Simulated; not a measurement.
**In (I4/mmm, 1 atom in the cell): phonon inputs changed**

Aim: a phonon run on In (I4/mmm, 1 atom in the cell) at the usual settings, then tests of other inputs against it.

Program: an electronic-structure code. Level of theory: DFT PBEsol, scalar-relativistic, plane waves, PAW. Results are calculated unless marked as measured.

### 1. Starting point

The structure is tetragonal, space group I4/mmm (No. 139). The conventional cell has a = 3.189 Å, b = 3.189 Å, c = 5.022 Å, α = 90.00°, β = 90.00°, γ = 90.00°. In has 12 In at 3.19 to 3.37 Å nearest.

Coordinates:

```cif
data_structure
_symmetry_space_group_name_H-M 'P 1'
_symmetry_Int_Tables_number 1
_cell_length_a 3.3749
_cell_length_b 3.3749
_cell_length_c 3.3749
_cell_angle_alpha 123.610
_cell_angle_beta 123.610
_cell_angle_gamma 83.854
_cell_volume 25.54
loop_
_atom_site_label
_atom_site_type_symbol
_atom_site_fract_x
_atom_site_fract_y
_atom_site_fract_z
_atom_site_occupancy
In1 In 0.00000 0.00000 0.00000 1
```

### 2. Response at finite wavevector

The cell comes from relaxations at this level that are not shown. Stability and thermal properties need the whole zone. Linear response on a 4×4×4 q mesh gives force constants as far as a supercell of that size would.

input.yaml

```yaml
crystal:
  lattice:
    - [-1.5945393832, 1.5945393832, 2.5108813444]
    - [1.5945393832, -1.5945393832, 2.5108813444]
    - [1.5945393832, 1.5945393832, -2.5108813444]
  atoms:
    - { symbol: In, position: [0.0, 0.0, 0.0] }
kpoints:
  mp_grid: { grid: [16, 16, 16] }
hamiltonian:
  xc: pbesol
scf:
  occupations: { method: methfessel_paxton, width: 0.15 }
output:
  eigenvalues: true
phonons:
  method: dfpt
  qmesh: [4, 4, 4]
  temperatures: { t_max: 1000, t_step: 50 }
  qpath:
    path:
      - [[0.0, 0.0, 0.0], [0.0, 0.0, 0.5], [0.25, 0.25, 0.25], [0.0, 0.5, 0.0], [0.0, 0.0, 0.0], [0.5, 0.5, -0.5], [0.35082265, 0.64917735, -0.35082265]]
      - [[-0.35082265, 0.35082265, 0.35082265], [0.0, 0.0, 0.0]]
      - [[0.0, 0.0, 0.5], [-0.20164531, 0.20164531, 0.5]]
      - [[0.5, 0.5, -0.20164531], [0.5, 0.5, -0.5]]
    npoints: 10
```

Command:

```bash
$ dft run input.yaml --threads 4 --pin off --max-ram 7168MiB --backend cpu --events-out ev --progress --plain --runs-dir out
```

Numbers of over 12 decimals in the logs are rounded to 6 here.

Log:

```text
Engine: dft, aarch64-unknown-linux-gnu
Pseudopotentials: kind: paw
Pseudopotential: In, paw, valence charge 13, recommended cutoff 420 eV (normal), In.paw
Functional definition: PBEsol
  exchange = pbesol_x
  correlation = pbesol_c
Crystal: 1 atoms, lattice volume = 25.536 Å³
Basis set: ecut = 420 eV, 501 PW (Γ), exchange–correlation on 48×48×48 points (8 copies of the dense FFT grid, shifted against one another)
Bands: 11, of which v1, the nominal top of the filled ones, is band 7 counted from 1 (6 counted from 0)
Symmetry: 16 space group operations
k-points: 349 of 4096
Non-local potential: In, projectors of the file, l = 0: 2, l = 1: 2, l = 2: 2, l = 3: 2
PAW form: soft (Blöchl's): semilocal exchange-correlation on the pseudo side does not see the compensation charge
PAW frozen core: In, regenerated for the run's functional, and the local potential with it (the file was generated under x = pbe(κ = 0.804, μ = 0.219515), c = pbe(β = 0.066725))
PAW one-centre angular grid: In, 590 points (default); XC on 64 Gauss nodes
Initial density: superposition of atomic densities (neutral atoms: chi_scale 0, normalization atom), corrected by the library's trained network
Initial wavefunctions: pseudopotential atomic-orbital guess
Functional: x = pbesol(κ = 0.804, μ = 0.123457), c = pbesol(β = 0.046)
SCF iter   1: F=—  HF=-5525.411591 eV  |F-HF|=—  |Δ(HF+E_count)|=         —  Δρ=3.21e-3  dr2=2.47e-3  ethr=1.77e-3  ⟨swp⟩=5.0  Hψ=22494  notcnv=0
preconditioner: auto → none  [metal: Δε(μ)=0.029 eV  Ē_g=19.742 eV  σ=0.150 eV  W_gap=0.16  n_scr=8 (ndim 8)  ℏωp=26.5 eV  f_vac=0.000  D(μ)=0.30/eV (n_scr^D=0)  sad-step TF]
SCF iter   2: F=—  HF=-5525.409921 eV  |F-HF|=—  |Δ(HF+E_count)|=   1.67e-3  S|Δr|=    0.00e0  Δρ=1.28e-3  dr2=5.12e-4  ethr=1.90e-5  ⟨swp⟩=1.9  Hψ=8049  notcnv=0
SCF iter   3: F=—  HF=-5525.409709 eV  |F-HF|=—  |Δ(HF+E_count)|=   2.12e-4  S|Δr|=    0.00e0  Δρ=3.56e-4  dr2=1.56e-5  ethr=3.94e-6  ⟨swp⟩=2.0  Hψ=5901  notcnv=0  defer=1
SCF iter   4: F=—  HF=-5525.409704 eV  |F-HF|=—  |Δ(HF+E_count)|=   4.90e-6  S|Δr|=    0.00e0  Δρ=7.23e-5  dr2=1.17e-6  ethr=1.20e-7  ⟨swp⟩=2.0  Hψ=5781  notcnv=0
SCF iter   5: F=—  HF=-5525.409704 eV  |F-HF|=—  |Δ(HF+E_count)|=   3.99e-7  S|Δr|=    0.00e0  Δρ=4.17e-6  dr2=5.82e-9  ethr=9.01e-9  ⟨swp⟩=2.0  Hψ=5791  notcnv=0
SCF iter   6: F=—  HF=-5525.409704 eV  |F-HF|=—  |Δ(HF+E_count)|=   1.54e-9  S|Δr|=    0.00e0  Δρ=1.12e-6  dr2=1.62e-10  ethr=4.48e-11  ⟨swp⟩=2.1  Hψ=5812  notcnv=0
SCF iter   7: F=-5525.409704 eV  HF=-5525.409704 eV  |F-HF|=2.73e-12  |Δ(HF+E_count)|=  4.55e-12  S|Δr|=    0.00e0  Δρ=1.48e-7  dr2=2.77e-12  ethr=1.00e-12  ⟨swp⟩=7.3  Hψ=19408  notcnv=0
SCF 1 converged in 7 iterations: F = -5525.409704 eV  dr2 = 2.77e-12
  greatest PAW one-centre occupation: 0.982 electrons in one spin orbital (limit 2), on the In atom at site 0 (counted from 0), in its partial waves of l = 2
NSCF: frozen V_eff on 349 k-points
WARN: eigensolver did not converge in 14 slots of this pass, the one above among them; of largest residual over every band (k=0): 1 band(s) unlocked (lowest unlocked band 10, counted from 0; max residual 4.41e-3 eV among the unlocked bands, 4.41e-3 eV over every band); of lowest unlocked band (k=0): band 10
NSCF: frozen V_eff on 621 k-points
DFPT response loops at q = (0, 0, 0) (fractional): preconditioner auto → Kerker (q_TF=auto, 2.438 Å⁻¹) (partly filled bands, converged f_vac=0.000); β = 1.00, the filter's whole step (`scf.mixing.beta` (0.50) is not read by the response loops under this deck's `scf.mixing.preconditioner`; to damp them name `kerker` or `kerker_dos`, under which they read `scf.mixing.beta`, and type it under 1.00, their step now; both keys bind the ground state too); Broyden in place of MSR1
NSCF: frozen V_eff on 4352 k-points
DFPT response loops at q = (0, 0, 0.25) (fractional): mixed as the last ones told, above
NSCF: frozen V_eff on 2196 k-points
DFPT response loops at q = (0, 0, -0.5) (fractional): mixed as the last ones told, above
NSCF: frozen V_eff on 4352 k-points
DFPT response loops at q = (0, 0.25, 0) (fractional): mixed as the last ones told, above
NSCF: frozen V_eff on 8192 k-points
DFPT response loops at q = (0, 0.25, 0.25) (fractional): mixed as the last ones told, above
NSCF: frozen V_eff on 2196 k-points
DFPT response loops at q = (0, -0.5, 0) (fractional): mixed as the last ones told, above
NSCF: frozen V_eff on 8192 k-points
DFPT response loops at q = (0, -0.5, 0.25) (fractional): mixed as the last ones told, above
NSCF: frozen V_eff on 2096 k-points
DFPT response loops at q = (0.25, 0.25, 0.25) (fractional): mixed as the last ones told, above
NSCF: frozen V_eff on 2320 k-points
DFPT response loops at q = (0.25, 0.25, -0.25) (fractional): mixed as the last ones told, above
NSCF: frozen V_eff on 4352 k-points
DFPT response loops at q = (0.25, -0.5, -0.5) (fractional): mixed as the last ones told, above
NSCF: frozen V_eff on 2320 k-points
DFPT response loops at q = (0.25, -0.25, 0.25) (fractional): mixed as the last ones told, above
NSCF: frozen V_eff on 4352 k-points
DFPT response loops at q = (0.25, -0.25, -0.5) (fractional): mixed as the last ones told, above
NSCF: frozen V_eff on 1242 k-points
DFPT response loops at q = (-0.5, -0.5, -0.5) (fractional): mixed as the last ones told, above
SCF converged after 7 iterations
Stability not checked: this state was not tested for a lower state beside it, because cold or Methfessel-Paxton smearing, or corrected tetrahedra, fill the levels in a way that the test cannot read (fill_not_monotonic; see scf.lower_state_search)
Free energy (F): -5525.409704 eV
Harris-Foulkes:  -5525.409704 eV  (|F-HF|=2.73e-12)
Internal energy: -5525.410190 eV  (E = F + TS)
E sigma→0 (E₀):  -5525.409825 eV
Entropy (-TS):   0.000486 eV (0.486 meV/atom)
Fermi energy:    10.421918 eV
--- Per-component energies (eV) ---
  E_band       = -20.802346
  E_kinetic    = 241.901033
  E_local      = -1061.638251  (includes V_loc(G=0)·N_el)
  E_nonlocal   = 367.380854
  E_hartree    = 415.415207
  E_xc         = -214.245417
  E_vxc        = -100.675005  (∫ρ·V_xc dr)
  E_paw        = -4081.402204  (= ΣΔE_a)
  E_vpaw       = -298.601379  (= ΣTr[D̂ρ^β])
  E_aug_tail   = 0.000025  (compensation charges beyond the density's cutoff)
  E_ewald      = -1193.057339
  E_core_change = 0.235902  (= ΣΔE_core)
  E_smearing   = 0.000486  (= −TS)
  E_closure    = 0.000000  (closes the sum)
  Σ components = -5525.409704   (vs F -5525.409704, Δ=0.00e0)
--- Band table (eV; the first three rows and the last of 349) ---
  k-point 0: bands = [... 3 lower, -4.0584, -3.8946, 0.6970, 21.1705, 21.1705, 21.3989, 22.1206, 24.6080]
  k-point 1: bands = [... 3 lower, -4.0520, -3.9038, 0.8215, 20.3642, 20.6104, 20.7019, 21.5627, 25.0003]
  k-point 2: bands = [... 3 lower, -4.0376, -3.9280, 1.1974, 18.9283, 19.2238, 19.7080, 20.6216, 24.9218]
  k-point 348: bands = [... 3 lower, -3.7791, -3.7791, 7.1215, 7.4665, 15.5493, 15.5493, 19.0371, 19.1575]
--- Phonons (Γ-DFPT): 2 representative perturbations + reference (Σ response iterations 5) ---
  ASR residual: 5.564e-5 → 0.000e0 eV/Å²; symmetrization residual: 1.208e-12 eV/Å²
  ASR residual per site (eV/Å²): 5.56e-5
  Γ frequencies (cm⁻¹): 0.00 0.00 0.00
--- Phonons (arbitrary-q DFPT): 13 irreducible q on the 4×4×4 mesh ---
  q = [0.0000, 0.0000, 0.0000] (star 1, of the zone-centre solve; hermiticity 1.49e-8, symmetrization 1.43e-8): -0.00 0.00 0.00
  q = [0.0000, 0.0000, 0.2500] (star 4, 2 solved perturbations in 3336 linear systems a pass and spin channel, the states on 2176 of 4096 k-point pairs; hermiticity 6.69e-13, symmetrization 4.10e-12): 31.53 51.81 85.81
  q = [0.0000, 0.0000, -0.5000] (star 2, 2 solved perturbations in 1719 linear systems a pass and spin channel, the states on 1098 of 4096 k-point pairs; hermiticity 6.89e-9, symmetrization 3.08e-9): 48.01 83.76 120.07
  q = [0.0000, 0.2500, 0.0000] (star 8, 3 solved perturbations on 2176 of 4096 k-point pairs; hermiticity 8.04e-6, symmetrization 2.36e-13): 19.91 26.82 79.77
  q = [0.0000, 0.2500, 0.2500] (star 16, 3 solved perturbations on 4096 of 4096 k-point pairs: no pair is spared here; hermiticity 1.76e-6, symmetrization 3.11e-16): 47.67 70.26 110.89
  q = [0.0000, -0.5000, 0.0000] (star 4, 3 solved perturbations on 1098 of 4096 k-point pairs; hermiticity 2.28e-6, symmetrization 2.75e-8): 22.59 39.00 120.53
  q = [0.0000, -0.5000, 0.2500] (star 8, 2 solved perturbations in 6272 linear systems a pass and spin channel, the states on 4096 of 4096 k-point pairs; hermiticity 1.10e-5, symmetrization 4.16e-13): 39.60 73.05 92.92
  q = [0.2500, 0.2500, 0.2500] (star 2, 2 solved perturbations in 1637 linear systems a pass and spin channel, the states on 1048 of 4096 k-point pairs; hermiticity 2.77e-13, symmetrization 3.70e-13): 51.61 104.23 104.23
  q = [0.2500, 0.2500, -0.2500] (star 2, 2 solved perturbations in 1808 linear systems a pass and spin channel, the states on 1160 of 4096 k-point pairs; hermiticity 3.91e-13, symmetrization 7.10e-13): 28.51 28.51 79.11
  q = [0.2500, -0.5000, -0.5000] (star 8, 3 solved perturbations on 2176 of 4096 k-point pairs; hermiticity 2.86e-6, symmetrization 6.81e-9): 34.11 72.37 99.41
  q = [0.2500, -0.2500, 0.2500] (star 4, 3 solved perturbations on 1160 of 4096 k-point pairs; hermiticity 4.31e-13, symmetrization 4.53e-13): 26.57 67.19 111.12
  q = [0.2500, -0.2500, -0.5000] (star 4, 2 solved perturbations in 3336 linear systems a pass and spin channel, the states on 2176 of 4096 k-point pairs; hermiticity 8.44e-7, symmetrization 3.63e-7): 73.61 84.37 93.71
  q = [-0.5000, -0.5000, -0.5000] (star 1, 2 solved perturbations in 970 linear systems a pass and spin channel, the states on 621 of 4096 k-point pairs; hermiticity 1.25e-7, symmetrization 9.95e-8): 48.35 48.35 104.37
  sum rule: each row above includes the acoustic sum rule's correction from the zone centre's row sums; it moved no ω² by more than (0.36 cm⁻¹)²
  mesh force constants: q→R imaginary residual 0.00e0; ASR residual 5.564e-5 → 0.000e0 eV/Å²; symmetrization residual 8.882e-16 eV/Å²
  interpolated dispersion: 94 rows × 3 modes
  density of states and harmonic sums: on the 24×24×28 q-mesh, interpolated from the force constants of a 4×4×4 supercell (no non-analytic term)
  largest difference from the sums on the solved wave vectors: F 1.11e-2 eV, S 1.50e-5 and C_V 3.92e-6 eV/K
  zero-point energy: 0.012386 eV/cell   skipped modes (ω ≤ 0): 10, of them read as no rigid motion or as one in doubt: 7 (1.240e-3 modes/cell left out, lowest -4.21 cm⁻¹)   left out of the sums: 4.75e-4 of the cell's modes: C_V's classical limit lies that fraction below 3 k_B per atom; for a crystal, a wire or a layer, F and S can be off by more, and a phonons.interpolated_qmesh denser along its periods is the remedy for the sampling
```

It took 8.8 min on 4 threads of Arm Neoverse N1, shared host; peak memory 2.8 GiB; 33 min of CPU time.

This step gave:

```
volume per atom                                         : 25.54 Å³
gap on the k-mesh                                       : 0 eV
sum-rule residual before enforcement                    : 5.56e-5 eV/Å²
lowest frequency on the path                            : -3.810 cm⁻¹
highest frequency on the path or at a solved wavevector : 120.5 cm⁻¹
lowest mode on the q mesh (acoustic modes at Γ apart)   : 19.91 cm⁻¹
```

Frequencies (cm⁻¹) solved at each irreducible wavevector; negative means imaginary. Frequencies by wavevector, by row:

| q in reciprocal lattice units | star | mode 1 | mode 2 | mode 3 |
| --- | --- | --- | --- | --- |
| 0 0 0 | 1 | 0 | 0 | 0 |
| 0 0 0.25 | 4 | 31.5 | 51.8 | 85.8 |
| 0 0 -0.5 | 2 | 48 | 83.8 | 120.1 |
| 0 0.25 0 | 8 | 19.9 | 26.8 | 79.8 |
| 0 0.25 0.25 | 16 | 47.7 | 70.3 | 110.9 |
| 0 -0.5 0 | 4 | 22.6 | 39 | 120.5 |
| 0 -0.5 0.25 | 8 | 39.6 | 73 | 92.9 |
| 0.25 0.25 0.25 | 2 | 51.6 | 104.2 | 104.2 |
| 0.25 0.25 -0.25 | 2 | 28.5 | 28.5 | 79.1 |
| 0.25 -0.5 -0.5 | 8 | 34.1 | 72.4 | 99.4 |
| 0.25 -0.25 0.25 | 4 | 26.6 | 67.2 | 111.1 |
| 0.25 -0.25 -0.5 | 4 | 73.6 | 84.4 | 93.7 |
| -0.5 -0.5 -0.5 | 1 | 48.4 | 48.4 | 104.4 |

Symmetry leaves 13 wavevectors to solve. The lowest mode among them, the acoustic zeros apart, lies at q = (0, 0.25, 0) and is real, 19.9 cm⁻¹.

### 3. Test: a larger cell

The change under test: a larger cell. A larger cell should soften most modes. Against the base run the input also has a 2×2×2 q mesh and a cap on SCF iterations.

input.yaml, as its differences from that of step 2:

```diff
@@ -2,5 +2,5 @@
   lattice:
-    - [-1.5945393832, 1.5945393832, 2.5108813444]
-    - [1.5945393832, -1.5945393832, 2.5108813444]
-    - [1.5945393832, 1.5945393832, -2.5108813444]
+    - [-1.6902117462, 1.6902117462, 2.6615342251]
+    - [1.6902117462, -1.6902117462, 2.6615342251]
+    - [1.6902117462, 1.6902117462, -2.6615342251]
   atoms:
@@ -13,2 +13,3 @@
   occupations: { method: methfessel_paxton, width: 0.15 }
+  max_iter: 50
 output:
@@ -17,3 +18,3 @@
   method: dfpt
-  qmesh: [4, 4, 4]
+  qmesh: [2, 2, 2]
   temperatures: { t_max: 1000, t_step: 50 }
```

Log:

```text
[...]
Crystal: 1 atoms, lattice volume = 30.414 Å³
Basis set: ecut = 420 eV, 565 PW (Γ), exchange–correlation on 48×48×48 points (8 copies of the dense FFT grid, shifted against one another)
Bands: 11, of which v1, the nominal top of the filled ones, is band 7 counted from 1 (6 counted from 0)
Symmetry: 16 space group operations
k-points: 349 of 4096
[...]
SCF iter   1: F=—  HF=-5525.319620 eV  |F-HF|=—  |Δ(HF+E_count)|=         —  Δρ=2.40e-3  dr2=1.73e-3  ethr=1.77e-3  ⟨swp⟩=5.0  Hψ=22378  notcnv=0
[...]
SCF iter   9: F=-5525.317988 eV  HF=-5525.317988 eV  |F-HF|=3.64e-12  |Δ(HF+E_count)|=  9.09e-12  S|Δr|=    0.00e0  Δρ=2.47e-8  dr2=1.34e-13  ethr=1.00e-12  ⟨swp⟩=6.2  Hψ=15001  notcnv=0
SCF 1 converged in 9 iterations: F = -5525.317988 eV  dr2 = 1.34e-13
[...]
NSCF: frozen V_eff on 349 k-points
[...]
SCF converged after 9 iterations
[...]
Free energy (F): -5525.317988 eV
[...]
Internal energy: -5525.318103 eV  (E = F + TS)
E sigma→0 (E₀):  -5525.318017 eV
Entropy (-TS):   0.000115 eV (0.115 meV/atom)
Fermi energy:    8.092166 eV
[...]
--- Band table (eV; the first three rows and the last of 349) ---
  k-point 0: bands = [... 3 lower, -6.2560, -6.1500, -0.4668, 17.3464, 17.3464, 17.4186, 19.4111, 20.8316]
  k-point 1: bands = [... 3 lower, -6.2518, -6.1554, -0.3584, 16.6923, 16.8620, 16.9014, 18.7307, 21.4194]
  k-point 2: bands = [... 3 lower, -6.2421, -6.1699, -0.0321, 15.4835, 15.7746, 15.9366, 17.7425, 21.3456]
  k-point 348: bands = [... 3 lower, -6.0799, -6.0799, 4.6986, 5.8069, 12.7402, 12.7402, 15.8062, 15.9761]
[...]
ASR residual: 3.311e-6 → 0.000e0 eV/Å²; symmetrization residual: 9.860e-13 eV/Å²
  ASR residual per site (eV/Å²): 3.31e-6
  Γ frequencies (cm⁻¹): 0.00 0.00 0.00
--- Phonons (arbitrary-q DFPT): 4 irreducible q on the 2×2×2 mesh ---
[...]
interpolated dispersion: 94 rows × 3 modes
[...]
zero-point energy: 0.007998 eV/cell   skipped modes (ω ≤ 0): 3   left out of the sums: 7.95e-5 of the cell's modes: C_V's classical limit lies that fraction below 3 k_B per atom; for a crystal, a wire or a layer, F and S can be off by more, and a phonons.interpolated_qmesh denser along its periods is the remedy for the sampling
```

Wall time 86 s (4 threads); peak memory 1.1 GiB.

The run finished. A setting was moved off its sound value on purpose, so it serves as a test and not as the result.

The fault put into the input: a cell 6 % too long on each side.

(Continued in part 2 of 2.)

[Logs are printed without paths, hosts, clocks, repeated set-up lines and the standing remarks that a program may print on its own settings, such as how far it seeks lower states.]

[Hosts, paths, dates, database ids (printed as entryN), source tags and the programs' standing remarks are cut or masked in the printed files.]
